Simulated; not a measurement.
# InP (F-43m): given cell or relaxed cell?

Aim: gaps of InP (F-43m) at the database cell and after a full relaxation.

Method: PBE, HSE06 and G0W0, plane waves, PAW.

## Step 1: Set-up

The structure is cubic, space group F-43m (No. 216). The conventional cell has a = 5.869 Å, b = 5.869 Å, c = 5.869 Å, α = 90.00°, β = 90.00°, γ = 90.00°. Nearest to In lie 4 P at 2.54 Å. P has 4 In at 2.54 Å nearest. Farther neighbours are not listed.

Coordinates:

```cif
data_structure
_symmetry_space_group_name_H-M 'F-43m'
_symmetry_Int_Tables_number 216
_cell_length_a 5.8687
_cell_length_b 5.8687
_cell_length_c 5.8687
_cell_angle_alpha 90.000
_cell_angle_beta 90.000
_cell_angle_gamma 90.000
_cell_volume 202.13
loop_
_atom_site_label
_atom_site_type_symbol
_atom_site_symmetry_multiplicity
_atom_site_Wyckoff_symbol
_atom_site_fract_x
_atom_site_fract_y
_atom_site_fract_z
_atom_site_occupancy
In1 In 4 a 0.00000 0.00000 0.00000 1
P1 P 4 d 0.25000 0.25000 0.75000 1
```

The cell and positions come from the Crystallography Open Database and are kept as given unless a step says otherwise.

## Step 2: PBE bands at the given cell

Levels along a band path, at the cheap level, show where the edges lie and whether the meshes to come will hold them.

This step: DFT, PBE, plane waves, PAW; PAW set soft_1.

input.yaml reads:

```yaml
crystal:
  lattice:
    - [0.0, 2.93435, 2.93435]
    - [2.93435, 0.0, 2.93435]
    - [2.93435, 2.93435, 0.0]
  atoms:
    - { symbol: In, position: [0.0, 0.0, 0.0] }
    - { symbol: P, position: [0.25, 0.25, 0.25] }
kpoints:
  mp_grid: { grid: [8, 8, 8] }
  band_path:
    path:
      - [[0.0, 0.0, 0.0], [-0.5, -0.5, 0.0], [-0.375, -0.375, 0.25]]
      - [[-0.375, 0.0, 0.375], [0.0, 0.0, 0.0], [0.0, 0.0, 0.5], [-0.5, -0.25, 0.25], [-0.5, -0.5, 0.0]]
    npoints: 10
hamiltonian:
  xc: pbe
  pseudopotentials: { kind: paw, paw: { folder: soft_1 } }
scf:
  occupations: { method: fermi_dirac, width: 0.02 }
  n_extra_bands: 4
output:
  eigenvalues: true
  write_density: true
  write_potential: true
  elf: true
  volumetric_format: npy
```

The run is started by

```console
$ dft run input.yaml --threads 3 --pin off --max-ram 92160MiB --backend cuda --events-out ev --progress --plain --runs-dir out --devices 1 --max-vram 13GiB
```

Numbers of over 12 decimals in the logs are rounded to 6 here.

The program printed:

```text
scf.n_extra_bands = 4 over 9 filled bands (N_el = 18.0): the run solves 13 bands
GPUs: using 1 of 1 available (devices: 1).
Engine: dft, x86_64-unknown-linux-gnu
Pseudopotentials: kind: paw
Pseudopotential: In, paw, valence charge 13, recommended cutoff 420 eV (normal), soft_1/In.paw
Pseudopotential: P, paw, valence charge 5, recommended cutoff 420 eV (normal), soft_1/P.paw
Functional definition: PBE
  parameter kappa = 0.804
  parameter beta = 0.066725
  exchange = pbe_x(kappa = kappa, mu = beta*pi^2/3)
  correlation = pbe_c(beta = beta)
device memory: the entry about to start is reckoned to put 0.7 GiB on a device that reports 37.9 GiB free (of which the cap on the GPU budget leaves the run 13.0 GiB)
GPU FFT provider: cuFFT
GPU libraries: cuBLAS 13.8.2, cuFFT 12.4.0, cuSOLVER 12.3.4
Crystal: 2 atoms, lattice volume = 50.532 Å³
Basis set: ecut = 420 eV, 965 PW (Γ)
Bands: 13, of which v1, the nominal top of the filled ones, is band 9 counted from 1 (8 counted from 0)
Symmetry: 24 space group operations
Space group: F-43m (ITA 216), of the structure as read, at distance tolerance 3.7e-5 Å
k-points: 29 of 512 (time reversal used)
Non-local potential: In, projectors of the file, l = 0: 2, l = 1: 2, l = 2: 2, l = 3: 1
Non-local potential: P, projectors of the file, l = 0: 2, l = 1: 2, l = 2: 1
PAW form: soft (Blöchl's): semilocal exchange-correlation on the pseudo side does not see the compensation charge
PAW one-centre angular grid: In, 590 points (default); XC on 64 Gauss nodes
PAW one-centre angular grid: P, 110 points (default); XC on 64 Gauss nodes
Initial density: superposition of atomic densities (chi_scale 0.1, normalization cell, long waves kept (reshape's long-wave potential 0.00 eV rms))
Initial wavefunctions: pseudopotential atomic-orbital guess
GPU buffer pool allocated for 27000 grid points (all kernels)
GPU transforms: local potential and band sums: pruned to the plane-wave sphere, on 27×27×27
Functional: x = pbe(κ = 0.804, μ = 0.219515), c = pbe(β = 0.066725)
SCF iter   1: F=—  HF=-6354.278631 eV  |F-HF|=—  |Δ(HF+E_count)|=         —  Δρ=3.46e-2  dr2=8.74e-1  ethr=3.10e-3  ⟨swp⟩=7.2  Hψ=2740  notcnv=0
preconditioner: auto → none  [insulator: Δε(μ)=0.973 eV  Ē_g=14.482 eV  σ=0.020 eV  W_gap=1.00  n_scr=14 (ndim 8)  ℏωp=22.2 eV  f_vac=0.000  D(μ)=0.00/eV (n_scr^D=0)  ε∞_Penn≈3.3]
SCF iter   2: F=—  HF=-6354.061172 eV  |F-HF|=—  |Δ(HF+E_count)|=   2.17e-1  Δρ=1.58e-2  dr2=8.89e-2  ethr=3.10e-3  ⟨swp⟩=3.2  Hψ=917  notcnv=0
SCF iter   3: F=—  HF=-6354.052653 eV  |F-HF|=—  |Δ(HF+E_count)|=   8.52e-3  Δρ=6.40e-3  dr2=1.46e-2  ethr=4.94e-4  ⟨swp⟩=2.8  Hψ=664  notcnv=0
SCF iter   4: F=—  HF=-6354.053033 eV  |F-HF|=—  |Δ(HF+E_count)|=   3.80e-4  Δρ=1.05e-3  dr2=3.80e-4  ethr=8.09e-5  ⟨swp⟩=3.5  Hψ=770  notcnv=0
SCF iter   5: F=—  HF=-6354.052821 eV  |F-HF|=—  |Δ(HF+E_count)|=   2.12e-4  Δρ=2.43e-4  dr2=1.39e-5  ethr=2.11e-6  ⟨swp⟩=2.0  Hψ=664  notcnv=0
SCF iter   6: F=—  HF=-6354.052871 eV  |F-HF|=—  |Δ(HF+E_count)|=   5.06e-5  Δρ=3.46e-5  dr2=3.92e-7  ethr=7.71e-8  ⟨swp⟩=3.0  Hψ=642  notcnv=0
SCF iter   7: F=-6354.052871 eV  HF=-6354.052871 eV  |F-HF|=6.30e-9  |Δ(HF+E_count)|=   1.35e-7  Δρ=3.75e-6  dr2=4.60e-9  ethr=5.56e-10  ⟨swp⟩=5.2  Hψ=1677  notcnv=0
SCF 1 converged in 7 iterations: F = -6354.052871 eV  dr2 = 4.60e-9
[...]
device memory: the entry about to start is reckoned to put 0.8 GiB on a device that reports 36.9 GiB free (of which the cap on the GPU budget leaves the run 13.0 GiB)
NSCF: frozen V_eff on 62 k-points, pencils in batches of 32, up to order 60
SCF converged after 7 iterations
Free energy (F): -6354.052871 eV
Harris-Foulkes:  -6354.052871 eV  (|F-HF|=6.30e-9)
Internal energy: -6354.052871 eV  (E = F + TS)
E sigma→0 (E₀):  -6354.052871 eV
Fermi energy:    7.337387 eV
--- Per-component energies (eV) ---
  E_band       = -52.191001
  E_kinetic    = 287.740567
  E_local      = -1333.484618  (includes V_loc(G=0)·N_el)
  E_nonlocal   = 359.652999
  E_hartree    = 535.119735
  E_xc         = -215.482153
  E_vxc        = -150.000808  (∫ρ·V_xc dr)
  E_paw        = -4768.492889  (= ΣΔE_a)
  E_vpaw       = -286.337882  (= ΣTr[D̂ρ^β])
  E_aug_tail   = 0.000148  (compensation charges beyond the density's cutoff)
  E_ewald      = -1219.106662
  E_smearing   = -0.000000  (= −TS)
  E_closure    = -0.000000  (closes the sum)
  Σ components = -6354.052871   (vs F -6354.052871, Δ=0.00e0)
--- Band table (eV; the first three rows and the last of 29) ---
  k-point 0: bands = [... 5 lower, -4.5095, 6.9803, 6.9803, 6.9803, 7.6725, 11.0695, 11.0695, 11.0695]
  k-point 1: bands = [... 5 lower, -4.3320, 5.4422, 6.7956, 6.7956, 8.6206, 11.2196, 11.3450, 11.3450]
  k-point 2: bands = [... 5 lower, -3.8367, 3.5492, 6.4268, 6.4268, 8.7666, 11.7666, 11.7666, 12.2889]
  k-point 28: bands = [... 5 lower, -2.0714, 1.3995, 4.0456, 4.0881, 11.2704, 11.3442, 12.5400, 13.1851]
```

It took 7.2 s on 1 × NVIDIA H100 80GB HBM3 (shared by 6 runs) with 3 threads of AMD EPYC 7R13 (Zen 3), shared host; peak memory 0.89 GiB.

This step gave:

```yaml
filled_bands: 9
gap: 0.6922 eV
valence_top_at: Γ
conduction_bottom_at: Γ
least_direct_gap: 0.6922 eV
```

The gap is direct, at Γ.

## Step 3: The relaxed cell

Cell and ions were relaxed with PBE; that run is not shown. It left this cell:

Symmetry: F-43m, No. 216, cubic system. Conventional cell: a = 5.960 Å, b = 5.960 Å, c = 5.960 Å, α = 90.00°, β = 90.00°, γ = 90.00°. Nearest to In lie 4 P at 2.58 Å. P has 4 In at 2.58 Å nearest. Farther neighbours are not listed.

## Step 4: PBE at the relaxed cell

The cell differs from the one that the last finished run ended in (a 4.150 → 4.214 Å, b 4.150 → 4.214 Å, c 4.150 → 4.214 Å).

input.yaml, the sections that differ from step 2:

```yaml
crystal:
  lattice:
    - [0.0, 2.9800004146, 2.9800004146]
    - [2.9800004146, 0.0, 2.9800004146]
    - [2.9800004146, 2.9800004146, 0.0]
  atoms:
    - { symbol: In, position: [0.0, 0.0, 0.0] }
    - { symbol: P, position: [0.25, 0.25, 0.25] }
kpoints:
  mp_grid: { grid: [6, 6, 6] }
  band_path:
    path:
      - [[0.0, 0.0, 0.0], [-0.5, -0.5, 0.0], [-0.375, -0.375, 0.25]]
      - [[-0.375, 0.0, 0.375], [0.0, 0.0, 0.0], [0.0, 0.0, 0.5], [-0.5, -0.25, 0.25], [-0.5, -0.5, 0.0]]
    npoints: 10
output:
  eigenvalues: true
# hamiltonian, scf: as in step 2
```

The program printed:

```text
[...]
GPUs: using 1 of 1 available (devices: 1).
[...]
GPU FFT provider: cuFFT
GPU libraries: cuBLAS 13.8.2, cuFFT 12.4.0, cuSOLVER 12.3.4
Crystal: 2 atoms, lattice volume = 52.927 Å³
Basis set: ecut = 420 eV, 1037 PW (Γ)
Bands: 13, of which v1, the nominal top of the filled ones, is band 9 counted from 1 (8 counted from 0)
[... 1 set-up line as in the run before ...]
[...]
Fermi energy:    6.643986 eV
[...]
--- Band table (eV; the first three rows and the last of 16) ---
  k-point 0: bands = [... 5 lower, -4.7708, 6.4145, 6.4145, 6.4145, 6.8515, 10.4958, 10.4958, 10.4958]
  k-point 1: bands = [... 5 lower, -4.4823, 4.2523, 6.1345, 6.1345, 8.0346, 10.8281, 10.9090, 10.9090]
  k-point 2: bands = [... 5 lower, -3.7432, 2.0134, 5.6956, 5.6956, 7.9396, 11.2510, 11.2510, 12.5151]
  k-point 15: bands = [... 5 lower, -2.5614, 0.9747, 3.8023, 3.8380, 9.7082, 9.9298, 13.0494, 13.3756]
[key lines of the parts left out:]
SCF converged after 7 iterations
Free energy (F): -6354.063844 eV
```

Elapsed: 7.3 s, on 1 × NVIDIA H100 80GB HBM3 (shared by 6 runs) with 3 threads; peak memory 0.88 GiB; 2.6 s of CPU time.

This step gave:

| Item | Value |
| --- | --- |
| gap | 0.4371 eV |
| valence top at | Γ |
| conduction bottom at | Γ |
| least direct gap | 0.4371 eV |

The gap is direct, at Γ.

## Step 5: HSE06 at the relaxed cell

The screened hybrid is the usual rung above semilocal functionals: a quarter of exact exchange, cut off beyond a few ångström.

This step: DFT, HSE06, plane waves, PAW; PAW set soft_1.

input.yaml reads:

```yaml
crystal:
  lattice:
    - [0.0, 2.9800004146, 2.9800004146]
    - [2.9800004146, 0.0, 2.9800004146]
    - [2.9800004146, 2.9800004146, 0.0]
  atoms:
    - { symbol: In, position: [0.0, 0.0, 0.0] }
    - { symbol: P, position: [0.25, 0.25, 0.25] }
kpoints:
  mp_grid: { grid: [4, 4, 4] }
  band_path:
    path:
      - [0.0, 0.0, 0.0]
      - [-0.5, -0.5, 0.0]
      - [-0.375, -0.375, 0.25]
      - [-0.375, 0.0, 0.375]
      - [0.0, 0.0, 0.5]
      - [-0.5, -0.25, 0.25]
    npoints: 1
hamiltonian:
  xc: hse06
  pseudopotentials: { kind: paw, paw: { folder: soft_1 } }
scf:
  occupations: { method: fixed }
  n_extra_bands: 4
output:
  eigenvalues: true
  write_density: true
  write_potential: true
  elf: true
  volumetric_format: npy
```

The program printed:

```text
[...]
GPUs: using 1 of 1 available (devices: 1).
[...]
davidson cushion auto → on  (no smearing: the cushion is to keep the highest requested band from converging to the state above it; pin scf.eigensolver.cushion to override)
[...]
GPU FFT provider: cuFFT
GPU libraries: cuBLAS 13.8.2, cuFFT 12.4.0, cuSOLVER 12.3.4
Crystal: 2 atoms, lattice volume = 52.927 Å³
Basis set: ecut = 420 eV, 1037 PW (Γ)
[...]
Internal energy: -6358.480979 eV  (E = F + TS)
E sigma→0 (E₀):  -6358.480979 eV
Fermi energy:    6.014992 eV
[...]
--- Band table (eV; the first three rows and the last of 8) ---
  k-point 0: bands = [... 5 lower, -6.3518, 6.0150, 6.0150, 6.0150, 7.2393, 10.9152, 10.9152, 10.9152]
  k-point 1: bands = [... 5 lower, -5.6739, 2.4435, 5.4580, 5.4580, 8.4419, 11.6297, 11.6297, 12.0995]
  k-point 2: bands = [... 5 lower, -4.6468, 0.0529, 5.0301, 5.0301, 8.1466, 11.6456, 11.6456, 13.9419]
  k-point 7: bands = [... 5 lower, -3.9264, 0.1714, 3.0160, 3.1021, 11.0428, 11.1920, 12.3709, 13.0341]
[key lines of the parts left out:]
Free energy (F): -6358.480979 eV
```

Elapsed: 14 s, on 1 × NVIDIA H100 80GB HBM3 (shared by 6 runs) with 3 threads; peak memory 1 GiB; 13 s of CPU time.

This step gave:

| Item | Value |
| --- | --- |
| gap | 1.224 eV |
| valence top at | Γ |
| conduction bottom at | Γ |
| least direct gap | 1.224 eV |

The gap stands +0.79 eV against PBE.

## Step 6: G0W0 at the relaxed cell

Now the one-shot GW correction: screening in the RPA, then the self-energy of the levels asked for. This step takes PAW set soft_1 files.

This step: G0W0 on PBE, plane waves, PAW; PAW set soft_1.

input.yaml reads:

```yaml
crystal:
  lattice:
    - [0.0, 2.9800004146, 2.9800004146]
    - [2.9800004146, 0.0, 2.9800004146]
    - [2.9800004146, 2.9800004146, 0.0]
  atoms:
    - { symbol: In, position: [0.0, 0.0, 0.0] }
    - { symbol: P, position: [0.25, 0.25, 0.25] }
kpoints:
  mp_grid: { grid: [4, 4, 4] }
hamiltonian:
  xc: pbe
  pseudopotentials: { kind: paw, paw: { folder: soft_1 } }
scf:
  occupations: { method: fixed }
gw:
  n_empty_bands: 157
  ecut_chi: 120
  qp_bands: [v2, c2]
  qp_kpoints: band_edges
  screening: { model: contour_deformation }
```

The program printed:

```text
GPUs: using 1 of 1 available (devices: 1).
[...]
GPU FFT provider: cuFFT
GPU libraries: cuBLAS 13.8.2, cuFFT 12.4.0, cuSOLVER 12.3.4
Crystal: 2 atoms, lattice volume = 52.927 Å³
Basis set: ecut = 420 eV, 1037 PW (Γ)
Bands: 13, of which v1, the nominal top of the filled ones, is band 9 counted from 1 (8 counted from 0)
[... 1 set-up line as in the run before ...]
[...]
k-points: 8 of 64 (time reversal used)
[...]
1    11     11.1765    -6.9126    -4.6241   -11.6048  0.7329    11.2448    11.2446  root
[...]
6     8      4.2852   -15.3496     2.2129   -12.6472  0.7038     3.7795     3.7958  root
     6     9      4.2852   -15.3496     2.2129   -12.6472  0.7038     3.7795     3.7958  root
     6    10      8.2721    -6.1981    -3.7991    -9.8192  0.7594     8.0953     8.0940  root
     6    11      8.6980    -7.7102    -4.0506   -11.7529  0.7474     8.6901     8.6900  root
[key lines of the parts left out:]
SCF converged after 7 iterations
Free energy (F): -6353.968740 eV
Fermi energy:    6.452529 eV
```

Run time: 8.2 s. Hardware: 1 × NVIDIA H100 80GB HBM3 (shared by 6 runs) with 3 threads; peak memory 1.1 GiB.

This step gave:

```yaml
bands_summed: 166
rpa_eps_infinity_on_this_mesh_eigenvalues: 136.9, 136.9, 136.9
plane_waves_in_the_screening_matrix: 169
g0w0_gap_on_the_mesh: 0.8706 eV
k_of_the_valence_top: 0, 0, 0
k_of_the_conduction_bottom: 0, 0, 0
starting_gap_on_the_mesh: 0.4245 eV
least_direct_g0w0_gap_on_the_computed_points: 0.8706 eV
```

The gap on the mesh goes from 0.42 eV to 0.87 eV, a correction of +0.45 eV. Between the two edge states, bare exchange in place of the xc potential would open the gap by 5.75 eV, and correlation takes back 5.30 eV.

## Step 7: G0W0 at the given cell

input.yaml, the sections that differ from step 6:

```yaml
crystal:
  lattice:
    - [0.0, 2.93435, 2.93435]
    - [2.93435, 0.0, 2.93435]
    - [2.93435, 2.93435, 0.0]
  atoms:
    - { symbol: In, position: [0.0, 0.0, 0.0] }
    - { symbol: P, position: [0.25, 0.25, 0.25] }
gw:
  n_empty_bands: 150
  ecut_chi: 120
  qp_bands: [v2, c2]
  qp_kpoints: band_edges
  screening: { model: contour_deformation }
# kpoints, hamiltonian, scf: as in step 6
```

The program printed:

```text
GPUs: using 1 of 1 available (devices: 1).
[...]
GPU FFT provider: cuFFT
GPU libraries: cuBLAS 13.8.2, cuFFT 12.4.0, cuSOLVER 12.3.4
Crystal: 2 atoms, lattice volume = 50.532 Å³
Basis set: ecut = 420 eV, 965 PW (Γ)
Bands: 13, of which v1, the nominal top of the filled ones, is band 9 counted from 1 (8 counted from 0)
[... 1 set-up line as in the run before ...]
[...]
k-points: 8 of 64 (time reversal used)
[...]
1    11     11.7822    -7.0653    -4.6248   -11.7924  0.7407    11.8849    11.8845  root
[...]
7     8      4.0771   -15.3071     2.4184   -12.3513  0.6999     3.5199     3.5395  root
     7     9      4.1163   -14.6256     2.2815   -11.8208  0.7029     3.5715     3.5929  root
     7    10     11.2988    -6.9539    -4.3167   -11.2150  0.7400    11.2432    11.2430  root
     7    11     11.3753    -9.0184    -4.9426   -14.1990  0.7165    11.6160    11.6133  root
[key lines of the parts left out:]
SCF converged after 7 iterations
Free energy (F): -6353.944518 eV
Fermi energy:    7.024351 eV
```

Run time: 11 s. Hardware: 1 × NVIDIA H100 80GB HBM3 (shared by 6 runs) with 3 threads; peak memory 1.1 GiB.

This step gave:

```yaml
bands_summed: 159
rpa_eps_infinity_on_this_mesh_eigenvalues: 47.15, 47.15, 47.15
plane_waves_in_the_screening_matrix: 169
g0w0_gap_on_the_mesh: 1.178 eV
k_of_the_valence_top: 0, 0, 0
k_of_the_conduction_bottom: 0, 0, 0
starting_gap_on_the_mesh: 0.6788 eV
least_direct_g0w0_gap_on_the_computed_points: 1.178 eV
```

The gap on the mesh goes from 0.68 eV to 1.18 eV, a correction of +0.50 eV. Between the two edge states, bare exchange in place of the xc potential would open the gap by 5.92 eV, and correlation takes back 5.42 eV.

## Step 8: Together

G0W0 rows are gaps on the mesh, lowered by the amount that the mesh misses the start's edges, a rough step that assumes the same correction there.

```tsv
level	given cell (eV)	relaxed cell (eV)	change (eV)
PBE	0.69	0.44	−0.26
HSE06	-	1.22	-
G0W0@PBE	1.18	0.87	−0.31
```

## Step 9: Summary of results

```json
{
  "volume change": "+4.7 %",
  "PBE, given cell": "0.69 eV",
  "PBE, relaxed cell": "0.44 eV",
  "HSE06, relaxed cell": "1.22 eV",
  "G0W0@PBE, relaxed cell": "0.87 eV",
  "G0W0@PBE, given cell": "1.18 eV",
  "known limits": "not at the basis limit; mesh may overstate the screening; no spin-orbit coupling; coarse k mesh"
}
```

**Reading.** Relaxation changes the volume by +4.7 % and the gap by −0.26 eV (PBE) and −0.31 eV (G0W0@PBE). Bands and cutoff are finite, so the gap is not at the basis limit. The miss can reach some tenths of an eV and take either sign; the mesh is an error of its own. The 4×4×4 mesh is coarse for this cell (its supercell is 17 Å along the shortest edge). The RPA ε∞ on it, from the PBE start, is 47.15; such meshes misread the long-range screening, most where the gap is narrow. The RPA ε∞ on this mesh reaches over 25; with a narrow direct gap a coarse mesh can overstate it, and the correction is then too small. The many-body steps are scalar-relativistic: spin-orbit coupling is not in them.

[Paths, hosts, dates, memory and timing lines, banners, echoed tables and standing remarks are left out of the program output.]

[Logs are printed without paths, hosts, clocks, repeated set-up lines and the standing remarks that a program may print on its own settings, such as how far it seeks lower states.]

[Runs of the session that timed out or met a known fault of the program may be left out.]

[Cells called generated may have been cut or substituted from an entry of the Crystallography Open Database or the Materials Project.]

[Hosts, paths, dates, database ids (printed as entryN), source tags and the programs' standing remarks are cut or masked in the printed files.]
